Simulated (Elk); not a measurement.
**Bands of MnGa4 in the lowest magnetic state tried**

Aim: the bands and densities of states of MnGa4 in the lowest state of several starts.

Main program and level: Elk 11.2.3 (patched build); PBE; all-electron APW+lo, Dirac cores, scalar-relativistic bands.

## 1. The structure

The structure is cubic, space group Im-3m (No. 229). Conventional cell: a = 5.544 Å, b = 5.544 Å, c = 5.544 Å, α = 90.00°, β = 90.00°, γ = 90.00°. Nearest to Mn lie 8 Ga at 2.40 Å. Ga has 2 Mn at 2.40 Å nearest. Farther neighbours are not listed.

The cell comes from a database of computed structures and need not be the stable phase.

## 2. The magnetic state

Bands and densities of states are read from a converged potential, so the magnetic state comes first.

This is the lowest of the starts that converged (ferro +).

The last three numbers of an atom's line are a seed field in its sphere. It points against the wanted moment and shrinks by the factor reducebf each loop.

The input, elk.in:

```
tasks
  0

xctype
  20

rgkmax
  7.0

nempty
  12

swidth
  0.005

reducebf
  0.5

epsengy
  1e-05

maxscl
  100

lmaxi
  3

spinpol
  .true.

sppath
  './'

avec
  -5.23806455170 5.23806455170 5.23806455170
  5.23806455170 -5.23806455170 5.23806455170
  5.23806455170 5.23806455170 -5.23806455170

atoms
  2
  'Mn.in'
  1
  0.0000000000 0.0000000000 0.0000000000   0.000000 0.000000 -0.105000
  'Ga.in'
  4
  0.0000000000 0.0000000000 0.5000000000   0.000000 0.000000 0.000000
  0.0000000000 0.5000000000 0.0000000000   0.000000 0.000000 0.000000
  0.5000000000 0.0000000000 0.0000000000   0.000000 0.000000 0.000000
  0.5000000000 0.5000000000 0.5000000000   0.000000 0.000000 0.000000

ngridk
  6 6 6
```

Command:

```console
$ OMP_NUM_THREADS=2 elk
```

Numbers of over 12 decimals in the logs are rounded to 6 here.

Output:

```text
Warning(gndstate): core states of species 2 leak from the muffin-tin :   0.1707809587E-02

--- INFO.OUT ---
┌─────────────────────────┐
│ Elk code version 11.2.3 │
└─────────────────────────┘

All units are atomic (Hartree, Bohr, etc.)

┌─────────────────────────────────────────────────┐
│ Ground-state run starting from atomic densities │
└─────────────────────────────────────────────────┘

Lattice vectors :
  -5.238064552       5.238064552       5.238064552
   5.238064552      -5.238064552       5.238064552
   5.238064552       5.238064552      -5.238064552

Species : 1 (Mn)
 parameters loaded from : Mn.in
 name : manganese
 nuclear charge    :   -25.00000000
 electronic charge :    25.00000000
 atomic mass :    100145.9370
 muffin-tin radius :    2.243148484
 number of radial points in muffin-tin :    993
 inner part over the whole radius :   0.9996597276E-02
 number on inner part of muffin-tin    :    699
 approximate nuclear radius :   0.7074591925E-04
 number of mesh points to nuclear radius :    331
 atomic positions (lattice), magnetic fields (Cartesian) :
  1 :   0.00000000  0.00000000  0.00000000    0.00000000  0.00000000 -0.10500000

Species : 2 (Ga)
 parameters loaded from : Ga.in
 name : gallium
 nuclear charge    :   -31.00000000
 electronic charge :    31.00000000
 atomic mass :    127097.2539
 muffin-tin radius :    2.243148484
 number of radial points in muffin-tin :    993
 inner part over the whole radius :   0.9993306840E-02
 number on inner part of muffin-tin    :    701
 approximate nuclear radius :   0.7562051033E-04
 number of mesh points to nuclear radius :    340
 atomic positions (lattice), magnetic fields (Cartesian) :
  1 :   0.00000000  0.00000000  0.50000000    0.00000000  0.00000000  0.00000000
  2 :   0.00000000  0.50000000  0.00000000    0.00000000  0.00000000  0.00000000
  3 :   0.50000000  0.00000000  0.00000000    0.00000000  0.00000000  0.00000000
  4 :   0.50000000  0.50000000  0.50000000    0.00000000  0.00000000  0.00000000

Total number of atoms per unit cell :    5
Total muffin-tin volume :    236.3919488
 ratio of muffin-tin to unit cell volume :   0.4112066706

Spin treatment :
 spin-polarised
 global magnetic field (Cartesian) :    0.000000000       0.000000000       0.000000000
 collinear magnetisation in z-direction

Number of Bravais lattice symmetries :   48
Number of crystal symmetries         :   48
Crystal has inversion symmetry
Real symmetric eigensolver will be used

k-point grid :      6     6     6
k-point offset :    0.000000000       0.000000000       0.000000000
k-point set is reduced with full crystal symmetry group
Total number of k-points :       16

Muffin-tin radius times maximum |G+k| :    7.000000000
 using average radius
Maximum |G+k| for APW functions       :    3.120613749
Maximum (1/2)|G+k|²                   :    4.869115084
Maximum |G| for potential and density :    12.00000000
Constant for pseudocharge density :    7
 order of it for each species :   14  14
 order of it for pair densities of each species (exact exchange by exxq0 0: 14) :   10  10
Radial integration step length :    1

G-vector grid sizes :     35    35    35
Number of G-vectors :    16757

Maximum angular momentum used for
 APW functions            :    8
 outer part of muffin-tin :    6
 inner part of muffin-tin :    3

Number of empty states         :     60
Total number of valence states :    188
Total number of core states    :     82

Third-order local-orbitals added for an l without core states : T
Total number of local-orbitals :     99

Exchange-correlation functional :     20     0     0
 Perdew-Burke-Ernzerhof, Phys. Rev. Lett. 77, 3865 (1996)
 gradient requirement :    1
 generalised gradient approximation (GGA)

Smearing type :    3
 Fermi-Dirac
Smearing width :   0.5000000000E-02
Effective electronic temperature (K) :    1578.875124

Mixing type :    3
 Broyden mixing, J. Phys. A: Math. Gen. 17, L317 (1984)

Kohn-Sham potential initialised from atomic data

┌──────────────────────────────┐
│ Self-consistent loop started │
└──────────────────────────────┘

┌─────────────────┐
│ Loop number : 1 │
└─────────────────┘

Energies :
 Fermi                       :     0.129782
 sum of occupied eigenvalues :     -5144.0932409567
 electron kinetic            :      9108.6682775758
 core electron kinetic       :      8447.3694881964
 Coulomb                     :     -17687.398693771
 Coulomb potential           :     -13761.942954566
 nuclear-nuclear             :     -1268.2960072395
 electron-nuclear            :     -19111.139171005
 Hartree                     :      2692.0364844738
 Madelung                    :     -10806.427216488
 xc potential                :     -490.76278314329
 xc effective B-field        :    -0.25021676532367E-01
 external B-field            :      0.000000
 exchange                    :     -348.94041277021
 correlation                 :     -7.207193
 electron entropic           :    -0.35608702259773E-02
 total energy                :     -8934.8815832241
 (external B-field energy excluded from total)

Density of states at Fermi energy :    42.57463081
 (states/Hartree/unit cell)

Estimated indirect band gap :   0.4534691494E-02
 from k-point 2 to k-point 12
Estimated direct band gap   :   0.1834689981E-01
 at k-point 5

Charges :
 core                        :    82.00000000
 valence                     :    67.00000000
 interstitial                :    6.679435798
 muffin-tins (core leakage)
  species : 1 (Mn)
   atom 1                    :    25.85498469     ( -0.2207844698E-06)
  species : 2 (Ga)
   atom 1                    :    29.11639488     (  0.1790612753E-02)
   atom 2                    :    29.11639488     (  0.1790612753E-02)
   atom 3                    :    29.11639488     (  0.1790612753E-02)
   atom 4                    :    29.11639488     (  0.1790612753E-02)
 total in muffin-tins        :    142.3205642
 total calculated charge     :    148.9924164
 total charge                :    149.0000000
 error                       :   0.7583596516E-02

Moments :
 interstitial                :  -0.4469248949E-01
 muffin-tins
  species : 1 (Mn)
   atom 1                    :    1.071273476
  species : 2 (Ga)
   atom 1                    :  -0.2448267908E-01
   atom 2                    :  -0.2448267908E-01
   atom 3                    :  -0.2448267908E-01
   atom 4                    :  -0.2448267908E-01
 total in muffin-tins        :   0.9733427600
 total moment                :   0.9286502706

[... earlier loops left out ...]

┌──────────────────┐
│ Loop number : 23 │
└──────────────────┘

Energies :
 Fermi                       :     0.251283
 sum of occupied eigenvalues :     -5133.5051952106
 electron kinetic            :      9103.9182811539
 core electron kinetic       :      8447.0993494778
 Coulomb                     :     -17683.905840367
 Coulomb potential           :     -13775.717176049
 nuclear-nuclear             :     -1268.2960072395
 electron-nuclear            :     -19089.685701199
 Hartree                     :      2674.0758680708
 Madelung                    :     -10796.047252343
 xc potential                :     -461.70204897708
 xc effective B-field        :    -0.42456395709216E-02
 external B-field            :      0.000000
 exchange                    :     -347.95583685127
 correlation                 :     -7.201676
 electron entropic           :    -0.53012819265072E-02
 total energy                :     -8935.1503735283
 (external B-field energy excluded from total)

Density of states at Fermi energy :    62.69765191
 (states/Hartree/unit cell)

Estimated indirect band gap :   0.1439141959E-02
 from k-point 15 to k-point 10
Estimated direct band gap   :   0.1367285113E-01
 at k-point 5

Charges :
 core                        :    82.00000000
 valence                     :    67.00000000
 interstitial                :    7.623020437
 muffin-tins (core leakage)
  species : 1 (Mn)
   atom 1                    :    23.81540963     ( -0.2207854433E-06)
  species : 2 (Ga)
   atom 1                    :    29.39039248     (  0.1707809587E-02)
   atom 2                    :    29.39039248     (  0.1707809587E-02)
   atom 3                    :    29.39039248     (  0.1707809587E-02)
   atom 4                    :    29.39039248     (  0.1707809587E-02)
 total in muffin-tins        :    141.3769796
 total calculated charge     :    148.9928309
 total charge                :    149.0000000
 error                       :   0.7169066860E-02

Moments :
 interstitial                :  -0.6030689077E-02
 muffin-tins
  species : 1 (Mn)
   atom 1                    :   0.4082701188
  species : 2 (Ga)
   atom 1                    :  -0.9193595596E-02
   atom 2                    :  -0.9193595596E-02
   atom 3                    :  -0.9193595596E-02
   atom 4                    :  -0.9193595596E-02
 total in muffin-tins        :   0.3714957364
 total moment                :   0.3654650473

┌──────────────────────────────┐
│ Self-consistent loop stopped │
└──────────────────────────────┘

Warning : core states of species 2 leak from the muffin-tin :   0.1707809587E-02

Wrote STATE.OUT
```

It took 4.4 min on 2 threads of Arm Neoverse V2, shared host; peak memory 0.27 GiB.

Spin moment in the muffin-tin sphere by atom:

| atom | spin moment in the muffin-tin sphere (μB) |
| --- | --- |
| Mn1 | 0.408 |
| Ga2 | -0.009 |
| Ga3 | -0.009 |
| Ga4 | -0.009 |
| Ga5 | -0.009 |

Numbers from this step:

| Item | Value |
| --- | --- |
| density of states at the Fermi level | 2.304 states/eV/cell |
| moment between the spheres | -0.006031 μB |
| magnetization | 0.3655 μB |
| final state | ferromagnetic |

## 3. Bands and density of states

The potential is kept. Point names follow a standard table for this cell's lattice and can differ from other conventions. The density of states is interpolated from the levels on the mesh (so its value at the Fermi level can differ from the smeared one of the ground-state run), and the bands are solved anew along a path of special points.

elk.in: that of step 2 with these lines changed.

```diff
@@ -1,3 +1,7 @@
 tasks
-  0
+  10
+  20
+  15
+  33
+  73
 
@@ -42,3 +46,3 @@
   1
-  0.0000000000 0.0000000000 0.0000000000   0.000000 0.000000 -0.105000
+  0.0000000000 0.0000000000 0.0000000000   0.000000 0.000000 -0.000105
   'Ga.in'
@@ -52 +56,22 @@
   6 6 6
+
+wplot
+  300 60 1
+  -0.35000 0.25000
+
+plot1d
+  7 84
+  0.00000000 0.00000000 0.00000000
+  0.50000000 -0.50000000 0.50000000
+  0.00000000 0.00000000 0.50000000
+  0.00000000 0.00000000 0.00000000
+  0.25000000 0.25000000 0.25000000
+  0.50000000 -0.50000000 0.50000000
+  0.25000000 0.25000000 0.25000000
+
+plot3d
+  0 0 0
+  1 0 0
+  0 1 0
+  0 0 1
+  25 25 25
```

Command:

```console
$ OMP_NUM_THREADS=2 elk
```

Output:

```text
┌─────────────────────────────────┐
│ Elk code version 11.2.3 started │
└─────────────────────────────────┘

Info(readinput): the functional depends on the density's gradient
 muffin-tin radial points multiplied by    2.00000
 (not where nrmtscf is given)

┌───────────────────┐
│ Current task : 10 │
└───────────────────┘
Info(checkmt): changed muffin-tin radius of species 1 (Mn) from   2.4000 to   2.2431
Info(checkmt): changed muffin-tin radius of species 2 (Ga) from   2.4000 to   2.2431

Info(writedos):
 Total density of states written to TDOS.OUT

 Partial density of states written to PDOS_Sss_Aaaaa.OUT
 for all species and atoms

 Spin-quantisation axis :    0.000000000       0.000000000       1.000000000

 Eigenvalues of a random matrix symmetrised with the site
 symmetries in the Yₗₘ basis written to ELMIREP.OUT for all
 species and atoms. Degenerate eigenvalues correspond to
 irreducible representations of each site symmetry group

 Interstitial density of states written to IDOS.OUT

 Fermi energy is at zero in plots

 DOS units are states/Hartree/unit cell

┌───────────────────┐
│ Current task : 20 │
└───────────────────┘

Info(bandstr):
 Band structure plot written to BAND.OUT

 Fermi energy is at zero in plot

 Vertex location lines written to BANDLINES.OUT

┌───────────────────┐
│ Current task : 15 │
└───────────────────┘

Info(writelsj):
 muffin-tin L, S and J expectation values written to LSJ.OUT

┌───────────────────┐
│ Current task : 33 │
└───────────────────┘

Info(rhoplot): 3D density plot written to RHO3D.OUT

┌───────────────────┐
│ Current task : 73 │
└───────────────────┘

Info(vecplot):
 3D magnetisation density written to MAG3D.OUT

┌──────────────────┐
│ Elk code stopped │
└──────────────────┘
```

The job ended after 2.5 min (2 threads; peak memory 0.38 GiB).

The electronic bands at the labelled points (eV, zero at the Fermi level; # counts the bands kept):

| point | up #10 | up #11 | up #12 | up #13 | down #9 | down #10 | down #11 | down #12 |
| --- | --- | --- | --- | --- | --- | --- | --- | --- |
| Γ | -1.14 | -1.14 | -1.14 | 1.41 | -1.14 | -1.14 | -0.91 | -0.91 |
| halfway | -0.25 | 0.95 | 0.95 | 1.39 | -1.31 | 0.21 | 1.04 | 1.04 |
| H | -0.14 | -0.14 | 2.39 | 3.60 | -2.26 | 0.36 | 0.36 | 2.37 |
| halfway | -0.07 | 0.17 | 0.98 | 1.63 | -2.07 | 0.36 | 0.58 | 1.14 |
| N | 0.38 | 0.46 | 1.07 | 2.52 | -1.39 | 0.69 | 0.71 | 1.08 |
| halfway | -0.23 | -0.04 | 0.02 | 2.12 | -1.47 | -0.05 | 0.15 | 0.28 |
| Γ | -1.14 | -1.14 | -1.14 | 1.41 | -1.14 | -1.14 | -0.91 | -0.91 |
| halfway | -0.13 | 0.59 | 0.59 | 2.19 | -1.44 | -0.12 | 0.78 | 0.78 |
| P | 2.77 | 2.77 | 2.77 | 3.11 | -1.30 | 2.77 | 2.77 | 2.77 |
| halfway | 0.17 | 0.17 | 0.59 | 2.98 | -2.01 | 0.54 | 0.54 | 0.78 |
| H | -0.14 | -0.14 | 2.39 | 3.60 | -2.26 | 0.36 | 0.36 | 2.37 |
| 0.47 of the way | 0.11 | 0.11 | 0.63 | 3.01 | -2.04 | 0.51 | 0.51 | 0.82 |
| P | 2.77 | 2.77 | 2.77 | 3.11 | -1.30 | 2.77 | 2.77 | 2.77 |

The density of states has structure finer than the step of the table below, so its rows give means over 0.5 eV, whole bins alone (the curve runs from -9.52 to 6.75 eV). Peaks (eV: height): up -2.01: 6.93, 0.54: 2.59, 1.96: 1.66; down -1.90: 5.86, -1.36: 2.84, 0.38: 2.85, 0.76: 3.11; Mn1 d up -2.01: 3.48, -0.05: 1.18; Mn1 d down -1.90: 2.80, -1.36: 1.62, 0.38: 1.57, 0.76: 1.59; Ga2 p up -2.01: 0.299, 0.54: 0.106, 2.99: 0.095, 4.73: 0.0857.

Table of density of states by energy, zero at the Fermi level; means over each step; values in states/eV/cell:

| energy (eV) | up | down | Mn1 d up | Mn1 d down | Ga2 p up | Ga2 p down |
| --- | --- | --- | --- | --- | --- | --- |
| -9.0 | 0.594 | 0.593 | 0.00252 | 0.00242 | 0.00736 | 0.00735 |
| -8.5 | 0.365 | 0.366 | 0.00194 | 0.00187 | 0.00544 | 0.00546 |
| -8.0 | 0.316 | 0.317 | 0.00248 | 0.00233 | 0.00482 | 0.00476 |
| -7.5 | 0.784 | 0.784 | 0.00903 | 0.00816 | 0.0128 | 0.0126 |
| -7.0 | 0.680 | 0.679 | 0.0141 | 0.0122 | 0.0105 | 0.0107 |
| -6.5 | 0.959 | 0.949 | 0.0370 | 0.0323 | 0.0155 | 0.0156 |
| -6.0 | 0.863 | 0.854 | 0.0583 | 0.0531 | 0.0151 | 0.0151 |
| -5.5 | 0.575 | 0.576 | 0.0573 | 0.0539 | 0.0112 | 0.0111 |
| -5.0 | 0.575 | 0.557 | 0.0645 | 0.0575 | 0.0166 | 0.0159 |
| -4.5 | 0.928 | 0.891 | 0.120 | 0.101 | 0.0356 | 0.0346 |
| -4.0 | 0.689 | 0.700 | 0.111 | 0.0966 | 0.0335 | 0.0347 |
| -3.5 | 0.647 | 0.581 | 0.149 | 0.112 | 0.0293 | 0.0273 |
| -3.0 | 1.16 | 1.04 | 0.329 | 0.240 | 0.0587 | 0.0563 |
| -2.5 | 2.05 | 1.47 | 0.829 | 0.441 | 0.0946 | 0.0765 |
| -2.0 | 4.80 | 4.24 | 2.45 | 1.94 | 0.195 | 0.204 |
| -1.5 | 1.08 | 2.30 | 0.649 | 1.22 | 0.0243 | 0.0712 |
| -1.0 | 0.0164 | 0.171 | 0.00268 | 0.0995 | 0.00141 | 0.00381 |
| -0.5 | 0.351 | 0.130 | 0.129 | 0.0502 | 0.0198 | 0.00725 |
| 0.0 | 1.70 | 0.744 | 0.880 | 0.323 | 0.0638 | 0.0360 |
| 0.5 | 2.19 | 2.39 | 0.946 | 1.24 | 0.0916 | 0.0850 |
| 1.0 | 1.33 | 2.08 | 0.523 | 0.953 | 0.0554 | 0.0766 |
| 1.5 | 0.736 | 0.677 | 0.245 | 0.258 | 0.0299 | 0.0259 |
| 2.0 | 1.41 | 1.51 | 0.342 | 0.440 | 0.0716 | 0.0683 |
| 2.5 | 0.977 | 1.04 | 0.210 | 0.247 | 0.0548 | 0.0550 |
| 3.0 | 1.30 | 1.33 | 0.210 | 0.239 | 0.0803 | 0.0805 |
| 3.5 | 0.612 | 0.650 | 0.110 | 0.126 | 0.0391 | 0.0412 |
| 4.0 | 0.910 | 0.856 | 0.117 | 0.130 | 0.0519 | 0.0482 |
| 4.5 | 1.18 | 1.21 | 0.101 | 0.118 | 0.0780 | 0.0778 |
| 5.0 | 1.22 | 1.21 | 0.0905 | 0.0989 | 0.0719 | 0.0727 |
| 5.5 | 1.14 | 1.19 | 0.0877 | 0.103 | 0.0575 | 0.0591 |
| 6.0 | 0.855 | 0.871 | 0.0499 | 0.0567 | 0.0489 | 0.0487 |

## 4. Summary of results

| Item | Value |
| --- | --- |
| state | ferromagnetic |
| largest moment | 0.408 μB |

**Reading.** Right at the Fermi level (the table gives means over its steps) the density of states is 1.8 states/eV a cell for spin up and 0.70 for spin down. Within the window shown, the centres of the Mn1 d states of the two spins lie 0.35 eV apart, a rough measure of the splitting of the spins. The state is the lowest of the starts that converged; no opposed start was among them. These are Kohn–Sham levels without spin–orbit coupling.

[Logs and program files are shortened in this print: banners, set-up blocks, solver, clock and traceback lines can be left out without a mark of their own.]

[Logs are printed without paths, hosts, clocks, repeated set-up lines and the standing remarks that a program may print on its own settings, such as how far it seeks lower states.]

[Hosts, paths, dates, database ids (printed as entryN), source tags and the programs' standing remarks are cut or masked in the printed files.]

[Where a cell is said to come from a database of computed structures, the database is the Materials Project.]
